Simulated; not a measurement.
# KZnF3 after a short run at 300 K: spectral function in the small cell's zone, part 2 of 3

How much of the parent's band structure survives atomic motion in KZnF3 after a short run at 300 K?

DFT, PBEsol, plane-wave PAW, default files, scalar-relativistic.

So far. Step 2 (Dynamics at 300 K): Mean square displacement at the end: Zn 0.0070 Å², K 0.0099 Å², F 0.034 Å².

**3. Effective bands**

The supercell folds the bands of 4 small cells together. Projecting each state on the small cell's wave vectors undoes that and gives the initial-state part of what angle-resolved photoemission maps, without matrix elements.

Contents of input.yaml:

```yaml
crystal:
  lattice:
    - [4.05, -4.05, -4.05]
    - [-4.05, 4.05, -4.05]
    - [4.05, 4.05, 4.05]
  atoms:
    - { symbol: Zn, position: [0.5053868321, 0.5028468491, 0.504109537] }
    - { symbol: Zn, position: [-0.005478412, -0.021506593, 0.4980315869] }
    - { symbol: Zn, position: [-0.0187730028, 0.4792528587, -0.0154202357] }
    - { symbol: Zn, position: [0.5049200731, -0.0023501363, 0.0122700288] }
    - { symbol: K, position: [0.5039348302, 0.4851561953, -0.0003561688] }
    - { symbol: K, position: [0.0006228263, 0.0081032434, 0.0058189214] }
    - { symbol: K, position: [0.0007848623, 0.474599017, 0.5007119776] }
    - { symbol: K, position: [0.4866476584, -0.0242903348, 0.4871209223] }
    - { symbol: F, position: [0.4877127033, 0.2310495441, 0.2457514139] }
    - { symbol: F, position: [-0.0363633036, 0.7214394063, 0.2262565124] }
    - { symbol: F, position: [0.0152829432, 0.2405550959, 0.7354989051] }
    - { symbol: F, position: [0.4771040518, 0.7218058846, 0.7601641511] }
    - { symbol: F, position: [0.2312008173, 0.4852854057, 0.2536884948] }
    - { symbol: F, position: [0.7661072569, -0.0190197577, 0.2367459759] }
    - { symbol: F, position: [0.747211477, 0.4978483322, 0.7398208141] }
    - { symbol: F, position: [0.2322783564, -0.0415230246, 0.743105021] }
    - { symbol: F, position: [0.716337719, 0.7573649769, 0.4907625419] }
    - { symbol: F, position: [0.2617938896, 0.2376155865, 0.5056849613] }
    - { symbol: F, position: [0.2404647389, 0.7402516476, 0.0324897713] }
    - { symbol: F, position: [0.7193535646, 0.2465832307, -0.0196957383] }
kpoints:
  mp_grid: { grid: [4, 4, 4] }
scf:
  occupations: { method: fermi_dirac, width: 0.02 }
  n_extra_bands: 16
hamiltonian:
  xc: pbesol
  pseudopotentials: { kind: paw }
output:
  forces: true
  stress: true
  dos:
    projected:
      site_lists:
        Zn: [0, 1, 2, 3]
        K: [4, 5, 6, 7]
        F: [8, 9, 10, 11, 12, 13, 14, 15, 16, 17, 18, 19]
    de: 0.05
    e_range: [-30, 12]
    method: { smearing: { sigma: 0.1, scheme: gaussian } }
  eigenstates:
    kpoints:
      - [0.0, 0.0, 0.0]
      - [-0.08333333, 0.08333333, 0.08333333]
      - [-0.16666667, 0.16666667, 0.16666667]
      - [-0.25, 0.25, 0.25]
      - [-0.33333333, 0.33333333, 0.33333333]
      - [-0.41666667, 0.41666667, 0.41666667]
      # [... 32 more points ...]
      - [-0.16666667, -0.16666667, 0.16666667]
      - [-0.08333333, -0.08333333, 0.08333333]
    e_range: [-9.0, 7.0]
    unfold: { supercell_matrix: [[1, -1, -1], [-1, 1, -1], [1, 1, 1]] }
  write_density: true
  write_potential: true
  elf: true
  volumetric_format: npy
```

The run is started by

```
$ dft run input.yaml --threads 4 --pin off --max-ram 10240MiB --backend cpu --events-out ev --progress --plain --runs-dir out
```

Numbers of over 12 decimals in the logs are rounded to 6 here.

Output:

```text
[...]
Crystal: 20 atoms, lattice volume = 265.720 Å³
Basis set: ecut = 420 eV, 5233 PW (Γ), exchange–correlation on 96×96×96 points (8 copies of the dense FFT grid, shifted against one another)
Bands: 100, of which v1, the nominal top of the filled ones, is band 84 counted from 1 (83 counted from 0)
Symmetry: 1 space group operations
[...]
k-points: 36 of 64 (time reversal used)
[...]
SCF iter   1: F=—  HF=-28810.236222 eV  |F-HF|=—  |Δ(HF+E_count)|=         —  Δρ=1.47e-2  dr2=3.59e-1  ethr=1.77e-3  ⟨swp⟩=6.2  Hψ=15228  notcnv=0  defer=110
[...]
SCF iter   8: F=-28810.127871 eV  HF=-28810.127871 eV  |F-HF|=1.52e-8  |Δ(HF+E_count)|=   1.87e-7  Δρ=4.26e-6  dr2=6.93e-8  ethr=5.95e-11  ⟨swp⟩=13.4  Hψ=28878  notcnv=0
SCF 1 converged in 8 iterations: F = -28810.127871 eV  dr2 = 6.93e-8
[...]
NSCF: frozen V_eff on 40 k-points
SCF converged after 8 iterations
Free energy (F): -28810.127871 eV
[...]
Internal energy: -28810.127871 eV  (E = F + TS)
E sigma→0 (E₀):  -28810.127871 eV
Fermi energy:    5.907696 eV
[...]
--- Forces (eV/Å), atoms counted from 1 ---
  atom   1  Zn    -0.35458776     0.01956993     0.84838774
  atom   2  Zn     0.18592208    -0.52062635    -0.48465960
  atom   3  Zn     0.29763465     0.09067755    -0.08783647
  atom   4  Zn    -0.13516942    -0.53967631     0.59407659
  atom   5  K     -0.32281407     0.13303161     0.05015851
  atom   6  K      0.20281181    -0.16858680     0.11098351
  atom   7  K      0.01677274     0.05543881    -0.15058800
  atom   8  K     -0.18036328     0.27390651     0.07483863
  atom   9  F      0.07083628     0.09283876    -0.24319531
  atom  10  F      0.38992196     0.32232123     0.04487366
  atom  11  F     -0.01115579     0.92313622     0.28431491
  atom  12  F     -0.03955775     0.11358820    -0.29225023
  atom  13  F      0.03898874    -0.15074675     0.14967994
  atom  14  F     -0.75254363     0.44511791    -0.05241295
  atom  15  F      0.27932248    -0.21006955    -0.15544039
  atom  16  F     -0.17764143     0.05464581     0.04274442
  atom  17  F      0.29647633    -0.15843484    -0.02514262
  atom  18  F     -0.03382433    -0.12745909     0.11634080
  atom  19  F     -0.08922328    -0.24442715    -0.90494425
  atom  20  F      0.31815457    -0.40422186     0.08007795
  max |Σ_I F_I| component: 3.91e-5 eV/Å
--- Stress (GPa, compression-positive) ---
        0.524056      -0.194457      -0.025682
       -0.194457       0.587501      -0.006867
       -0.025682      -0.006867       0.625201
  P = ⅓ Tr σ = 0.5789 GPa (5.789 kbar)
--- Band table (eV; the first three rows and the last of 36) ---
  k-point 0: bands = [... 80 lower, 2.7502, 3.9655, 4.0089, 4.0702, 7.7311, 11.6960, 11.8637, 12.0213, ... 12 higher]
  k-point 1: bands = [... 80 lower, 2.7214, 3.7066, 3.8478, 3.8824, 8.3129, 11.1107, 11.4974, 11.7530, ... 12 higher]
  k-point 2: bands = [... 80 lower, 3.0761, 3.1850, 3.5028, 3.5953, 9.5517, 9.7581, 11.2635, 11.4935, ... 12 higher]
  k-point 35: bands = [... 80 lower, 2.8022, 2.8108, 4.0163, 4.0405, 10.2486, 10.4365, 10.5669, 12.0496, ... 12 higher]
```

Run time: 60 s. Hardware: 4 threads of AMD EPYC 7B13 (Zen 3), shared host; peak memory 1.7 GiB; 3.9 min of CPU time.

Numbers from this step:

```
pressure                                       : 0.5789 GPa
gap on the k-mesh                              : 3.661 eV
zero of energy                                 : valence-band maximum
share of occupied states in no projected shell : 0.0046 of the occupied states in the window
```

A(k,E), total over k along the path and E. Zero: valence-band maximum.

Ten even steps from '_' (0.0 eV⁻¹) to '@' (6.6 eV⁻¹), each cell a mean:
```
______________....________________________....__________....
__________....______________________________....____________
______....______________________..______________..__________
____________________..______________________________________
____..________________..______..____________________________
__..____________________..__..______________________________
..________________________..________________________________
____________________________________________________________
____________________________________________________________
____________________________________________________________
____________________________________________________________
______________....__________________..--::________..::......
____________::____::..____________--::____::::..____....____
::::::::::--::::::::::::::::::----::--======--------====--::
@@@@@@%%%%########%%%%%%@@@@@@##%%@@%%####%%%%##########%%##
::::--==========++++====::::::++==::........--====::..::--==
##**======--::....::::--**##**..______________..--::______..
******####**++++++++++++++**==++++==::::::--==++**==::--==++
::::......::--::::::::==--::--++----============::--====--::
____::::....::::::::--..______..------------::....::==--::::
__________....::::..______________..........::..____..::::::
____________________________________________________________
```
Columns: k along the path (Å⁻¹) from 0 to 5.86 (not evenly spaced); rows upwards: E (eV) from -6.86 to 7.83.

Peaks of A(k,E) at the labelled points: for each region the eleven nearest the zero at most, each over 6 % of that point's highest, and the highest may be left out; weight and spread sum the levels within three half widths or 0.3 eV, so near peaks share levels. Peaks of the spectral function, the first 40 of 44 rows:

```tsv
point	weight on	E (eV)	A (1/eV)	weight near the peak	rms spread of levels (eV)
Γ	total	-3.22	8.809	3.095	0.097
Γ	total	-2.66	1.485	0.457	0.142
Γ	total	-2.6	1.427	0.457	0.142
Γ	total	-2.24	3.176	2.609	0.128
Γ	total	-2.08	7.143	3.917	0.147
Γ	total	-1.94	9.613	4.192	0.128
Γ	total	-1.84	8.684	4.565	0.145
Γ	total	-1.64	4.825	3.199	0.162
Γ	total	-1.54	4.023	2.903	0.172
Γ	total	-1.34	3.25	1.352	0.122
Γ	total	-0.06	0.888	0.181	0.037
X	total	-3.98	6.429	3.547	0.156
X	total	-3.82	7.685	2.679	0.103
X	total	-3.46	6.406	2.19	0.181
X	total	-3.24	4.464	1.808	0.122
X	total	-2.78	5.675	0.885	0.021
X	total	-2.34	4.531	1.495	0.113
X	total	-2.1	4.912	3.089	0.17
X	total	-1.96	8.127	3.453	0.157
X	total	-1.68	8.3	3.631	0.158
X	total	-1.26	3.664	0.993	0.106
X	total	-0.04	1.191	0.191	0.012
M	total	-3.56	3.002	0.932	0.108
M	total	-3.42	2.538	1.021	0.134
M	total	-3.2	1.305	0.57	0.098
M	total	-2.76	4.577	0.865	0.063
M	total	-2.38	5.258	2.876	0.152
M	total	-2.28	6.974	2.826	0.117
M	total	-2.1	7.662	3.104	0.147
M	total	-1.74	9.847	2.278	0.089
M	total	-1.38	5.965	1.401	0.108
M	total	-0.1	3.853	1.011	0.049
M	total	0	3.743	1.011	0.049
R	total	-4.36	14.73	2.591	0.059
R	total	-3.98	1.878	0.786	0.15
R	total	-3.82	1.602	0.576	0.109
R	total	-3.46	1.015	0.364	0.182
R	total	-3.24	0.954	0.347	0.125
R	total	-2.78	1.012	0.155	0.036
R	total	-2.32	1.474	0.605	0.103
```

Edge weights, by row:

```tsv
state (among the solved points)	E (eV)	k1	k2	k3	weight
valence top	0	0.5	0.5	0	0.445
valence top	0	0	0.5	0.5	0.325
valence top	0	0.5	0	0.5	0.173
valence top	0	0	0	0	0.057
conduction bottom	3.661	0	0	0	0.948
conduction bottom	3.661	0.5	0	0.5	0.022
conduction bottom	3.661	0	0.5	0.5	0.02
```

The DOS has structure finer than the step of the table below, so its rows give means over 1 eV, whole bins alone (the curve runs from -28.1 to 10.1 eV). Peaks (eV: height): total -21.1: 27.1, -10.4: 66.3, -3.9: 35.0, -2.0: 52.1; F 2p -5.2: 10.1, -4.4: 17.5, -2.0: 39.3; Zn 3d -5.2: 10.2, -3.9: 22.5, -2.0: 11.7; K 3p -10.4: 64.9; Zn 4s 5.2: 1.75, 6.6: 3.04, 7.1: 1.67, 7.4: 3.04.

* holds the states left over by the projection beside any projected weight of its own, shared among the starred shells. Table of DOS by E, zero at the valence-band maximum; means over each step; 7 of 10 lines; values in states/eV/cell:

```tsv
E (eV)	total	F 2p	Zn 3d	K 3p	Zn 4s	K 4p*	K 4s
-27	7.47	0.0119	3.8e-4	1.4e-4	0.00952	0	0.0486
-26	0.528	9.7e-4	2.9e-5	0	6.5e-4	0	0.00367
-25	0	0	0	0	0	0	0
-24	0	0	0	0	0	0	0
-23	0	0	0	0	0	0	0
-22	1.45	8.8e-4	0.00434	0.00235	0.0837	0	0.0819
-21	20.9	0.0205	0.140	0.0290	0.429	0	0.339
-20	1.62	0.00171	0.0135	0.00157	0.00933	0	0.0130
-19	0	0	0	0	0	0	0
-18	0	0	0	0	0	0	0
-17	0	0	0	0	0	0	0
-16	0	0	0	0	0	0	0
-15	0	0	0	0	0	0	0
-14	0	0	0	0	0	0	0
-13	0	0	0	0	0	0	0
-12	0	0	0	0	0	0	0
-11	4.31	0.0725	0.00439	4.22	0.00316	4.3e-4	0.00410
-10	19.7	0.273	0.0146	19.3	0.0140	0.00194	0.0261
-9	0	0	0	0	0	0	0
-8	0	0	0	0	0	0	0
-7	2.8e-4	2.1e-4	0	0	6.9e-5	0	0
-6	4.83	3.20	0.916	0	0.656	0.0165	9.3e-4
-5	12.2	6.43	5.35	0	0.284	0.0599	0.0154
-4	28.9	11.3	17.0	0	0.107	0.233	0.0843
-3	10.2	4.79	4.99	0	0.0574	0.0709	0.119
-2	41.0	32.3	7.69	0	0.144	0.328	0.185
-1	11.8	9.09	2.54	0	0.0621	0.0529	0.00872
0	3.15	1.88	1.23	0	0.00492	0.0105	1.6e-4
1	0	0	0	0	0	0	0
2	0	0	0	0	0	0	0
3	0.00173	0	0	0	8.0e-4	7.9e-6	5.3e-4
4	0.404	0.0257	4.4e-4	0	0.181	0.00452	0.115
5	1.04	0.129	0.00223	0	0.471	0.0206	0.263
6	2.05	0.319	0.00808	0	1.07	0.0525	0.370
7	3.20	0.525	0.0104	0	1.89	0.149	0.310
8	1.96	0.235	0.00273	0	0.697	0.281	0.417
9	9.68	0.282	0.00260	0	0.589	3.13	2.49
```

This run's widths, added to any smearing of the DOS itself: Gaussian 0.15 eV, Lorentzian 0.1 eV plus 0.03 an eV of depth. Intensity against binding energy, zero at the valence-band maximum; values in % of the maximum within 13 eV:

```tsv
binding energy (eV)	21.2 eV	40.8 eV	400 eV	1486.7 eV	5950 eV
0	5.87	6.37	7.25	6.97	3.04
2	99.4	99.3	73.9	69.0	30.7
4	41.4	53.4	98.8	96.1	40.1
6	8.76	8.95	7.59	8.17	7.38
8	0.380	0.533	1.06	1.67	1.53
10	-	4.65	21.3	45.1	45.1
12	-	0.324	1.21	2.49	2.63
14	-	0.126	0.410	0.875	1.14
16	-	0.101	0.386	0.926	1.44
18	-	0.153	0.762	1.99	3.30
20	-	1.18	6.87	18.4	30.0
22	-	1.09	6.42	17.4	29.1
24	-	0.127	0.919	2.92	6.35
26	-	-	2.93	13.2	39.0
28	-	-	1.23	5.46	16.0
```

Maxima picked by a test of local sharpness, so broad peaks and shoulders can be missing; peaks within 0.45 eV of a curve's cut are left out. Valence peaks, by row:

```tsv
photon energy (eV)	binding energy (eV)	height (% of the maximum within 13 eV)	main shell	its share (%)
21.2	5.262	22.91	F 2p	85.08
21.2	4.262	46.05	F 2p	81.99
21.2	2.012	100	F 2p	94.58
21.2	0.3125	14.54	F 2p	88.79
40.8	20.96	4.898	F 2s	95.37
40.8	10.36	10.13	K 3p	87.99
40.8	5.262	26.37	F 2p	67.68
40.8	4.162	55.64	F 2p	59.65
40.8	2.012	100	F 2p	86.58
40.8	0.3125	15.87	F 2p	74.47
400	26.76	8.697	K 3s	97.44
400	20.96	28.85	F 2s	97.5
400	10.36	47.16	K 3p	98.29
400	5.262	36.66	Zn 3d	84.69
400	3.962	100	Zn 3d	91.6
400	2.012	75	Zn 3d	65.32
400	0.7125	17.55	Zn 3d	78.46
400	0.3125	18.41	Zn 3d	80.5
1487	26.76	40.42	K 3s	98.61
1487	20.96	77.25	F 2s	98.2
1487	10.36	100	K 3p	98.87
1487	5.262	35.98	Zn 3d	84.8
1487	3.962	97.3	Zn 3d	92.51
1487	2.012	70.08	Zn 3d	68.71
1487	0.7125	16.88	Zn 3d	80.16
1487	0.3125	17.65	Zn 3d	82.52
5950	26.76	121.5	K 3s	99.24
5950	20.96	126.2	F 2s	97.52
5950	10.36	100	K 3p	98.65
5950	5.262	17.64	Zn 3d	69.54
5950	3.962	40.55	Zn 3d	89.28
5950	2.062	31.3	Zn 3d	62.02
5950	0.3125	7.57	Zn 3d	77.37
```

The intensity has structure finer than the step of the table below, so its rows give means over 1 eV, whole bins alone (the curve runs from -28.1 to 1.46 eV). Peaks (eV: height): Zn L-alpha -3.9: 99.8; F K -4.2: 39.1, -1.9: 99.9; F K, E along x -4.2: 40.2, -1.7: 93.1; F K, E along y -4.2: 39.2, -1.9: 96.8; F K, E along z -4.2: 37.9, -1.9: 111.

Shapes are the site's partial DOS without matrix elements, which overweights lines from ligand s bands. The intensity by emission energy less the core level's binding energy, zero at the valence-band maximum; means over each step; values in % of the unpolarised maximum:

```tsv
emission energy less the core level's binding energy (eV)	Zn L-alpha	F K	F K, E along x	F K, E along y	F K, E along z
-27	0.0807	0.0368	0.0371	0.0372	0.0360
-26	0.0901	0.0309	0.0314	0.0311	0.0303
-25	0.103	0.0249	0.0250	0.0250	0.0248
-24	0.124	0.0262	0.0262	0.0263	0.0262
-23	0.169	0.0298	0.0296	0.0299	0.0300
-22	0.325	0.0415	0.0404	0.0417	0.0426
-21	0.624	0.0692	0.0675	0.0707	0.0694
-20	0.412	0.0517	0.0499	0.0519	0.0533
-19	0.243	0.0455	0.0452	0.0456	0.0457
-18	0.224	0.0499	0.0499	0.0499	0.0499
-17	0.240	0.0570	0.0571	0.0571	0.0570
-16	0.272	0.0666	0.0667	0.0666	0.0665
-15	0.317	0.0794	0.0795	0.0794	0.0793
-14	0.379	0.0971	0.0973	0.0972	0.0969
-13	0.466	0.124	0.124	0.124	0.124
-12	0.592	0.178	0.178	0.178	0.177
-11	0.806	0.529	0.529	0.534	0.524
-10	1.10	0.828	0.850	0.838	0.797
-9	1.53	0.418	0.420	0.417	0.417
-8	2.46	0.614	0.612	0.608	0.621
-7	4.97	1.45	1.43	1.41	1.50
-6	17.2	10.7	10.3	9.97	11.8
-5	49.0	22.4	23.0	23.5	20.6
-4	90.8	30.9	31.6	30.9	30.1
-3	56.6	24.0	24.1	24.0	24.0
-2	50.8	87.0	84.6	85.9	90.6
-1	27.3	34.3	35.7	35.0	32.0
0	12.7	7.91	7.87	7.87	7.99
```

Broadened DOS, unweighted empty DOS against E, zero at the valence-band maximum; read off at these points:

E (eV), broadened DOS, unweighted empty DOS (states/eV/cell) and a bar:
```
    3.000        0.0 
    3.250        0.0 
    3.500        0.0 
    3.750        0.1 
    4.000        0.4 #
    4.250        0.7 ##
    4.500        0.5 #
    4.750        0.6 ##
    5.000        1.2 ###
    5.250        1.5 ####
    5.500        1.4 ####
    5.750        1.6 ####
    6.000        1.9 #####
    6.250        2.5 #######
    6.500        3.5 #########
    6.563        3.6 #########
    6.750        3.2 ########
    7.000        2.5 #######
    7.250        2.9 ########
    7.500        3.0 ########
    7.750        2.3 ######
    8.000        1.8 #####
    8.250        2.0 #####
    8.500        4.0 ##########
    8.750        7.4 ###################
    9.000       10.4 ###########################
    9.250       11.5 ##############################
```

ELF in the ac plane at fractional y = 0.475, with atoms of Zn and K and F within 0.2 Å of it. It is the smooth field of the valence electrons, not physical close to the nuclei.

Ten even steps from '_' (0.00) to '@' (0.86), each cell a mean:
```
____..______::%%@@%%%%@@%%::______..____
__..________::%%@@@@@@@@==____......____
..__________..++%%%%##==__..==++--......
______________..::::..__..**%%%%%%==..__
________________________++@@%%##%%**::__
______________________..**@@####@@**..__
++**++::______________..++%%%%@@##::__::
@@@@@@==__________......::++##**--__==%%
@@@@@@**________..______....::..__--%%@@
##@@@@++______..________..______..##@@%%
%%@@%%::______..________..______--%%@@%%
@@%%--__::--::....____..________--%%@@@@
##--..==####++::......__________..++%%%%
..__==%%@@%%%%==..________________..::::
__::##@@**##@@++..______________________
__--##%%##%%%%==________________________
__..++%%%%%%++..__::++++==..____________
....::==++==..__==%%@@@@%%==__________..
__........____--%%@@@@@@@@++________..__
____..______..##@@%%##@@@@==______..____
```
Columns run along a (7.0 Å), rows up along c (7.0 Å). Atoms in or near the plane, at fractional coordinates: Zn at (0.51, 0.50), Zn at (0.98, 0.98), K at (0.50, 0.00), K at (0.00, 0.50), F at (0.23, 0.25), F at (0.75, 0.74).

Electrostatic potential energy in the ac plane at fractional y = 0.475, with atoms of Zn and K and F within 0.2 Å of it. With pseudopotentials it is smooth inside the atoms' cores, unlike the true potential.

Values in eV, 11 rows by 16 columns, each cell a mean:
```
-29  -9   7   9   9   3 -17 -35 -32 -13   4   9   8  -1 -24 -34
  0   7  10  10   9   7   1  -4   0   7   9   7   0   1  -5  -8
  8   9  10  10  10  10   9   9   9  10   0 -28 -34  -9   8   8
  3   3   6   9  10  10  10   8   5   5  -7 -27 -16   6   9   6
-30 -23  -2   7  10   9   1 -15 -23 -16   1   7   9   8   0 -18
-39 -25   0   8   9   4 -17 -34 -35 -20   2   8   8   4 -16 -38
-14   0   8   9   7   4 -11 -20 -14   0   8   9   8   4  -8 -19
  7   9   2 -22 -28  -3   7   6   7   9  10  10   9   8   7   6
  9   8 -15 -35 -24   5  10   9   8   8   8   9  10  10  10   9
 -5  -1   3   2   9   9   7  -1  -9  -7   3   8  10  10   7   0
-32 -19   3   9   9   6  -8 -31 -38 -28  -3   8   9   5 -12 -30
```
Columns run along a (7.0 Å; values clipped at the 3rd and 97th percentile), rows up along c (7.0 Å). Atoms in or near the plane, at fractional coordinates: Zn at (0.51, 0.50), Zn at (0.98, 0.98), K at (0.50, 0.00), K at (0.00, 0.50), F at (0.23, 0.25), F at (0.75, 0.74).

[end of part 2 of 3]

[Logs are printed without paths, hosts, clocks, repeated set-up lines and the standing remarks that a program may print on its own settings, such as how far it seeks lower states.]

[Hosts, paths, dates, database ids (printed as entryN), source tags and the programs' standing remarks are cut or masked in the printed files.]

[Maps of the electrostatic potential energy from the program leave out the sawtooth potential of an applied field or a dipole correction, so their vacuum need not be flat; work functions include it.]
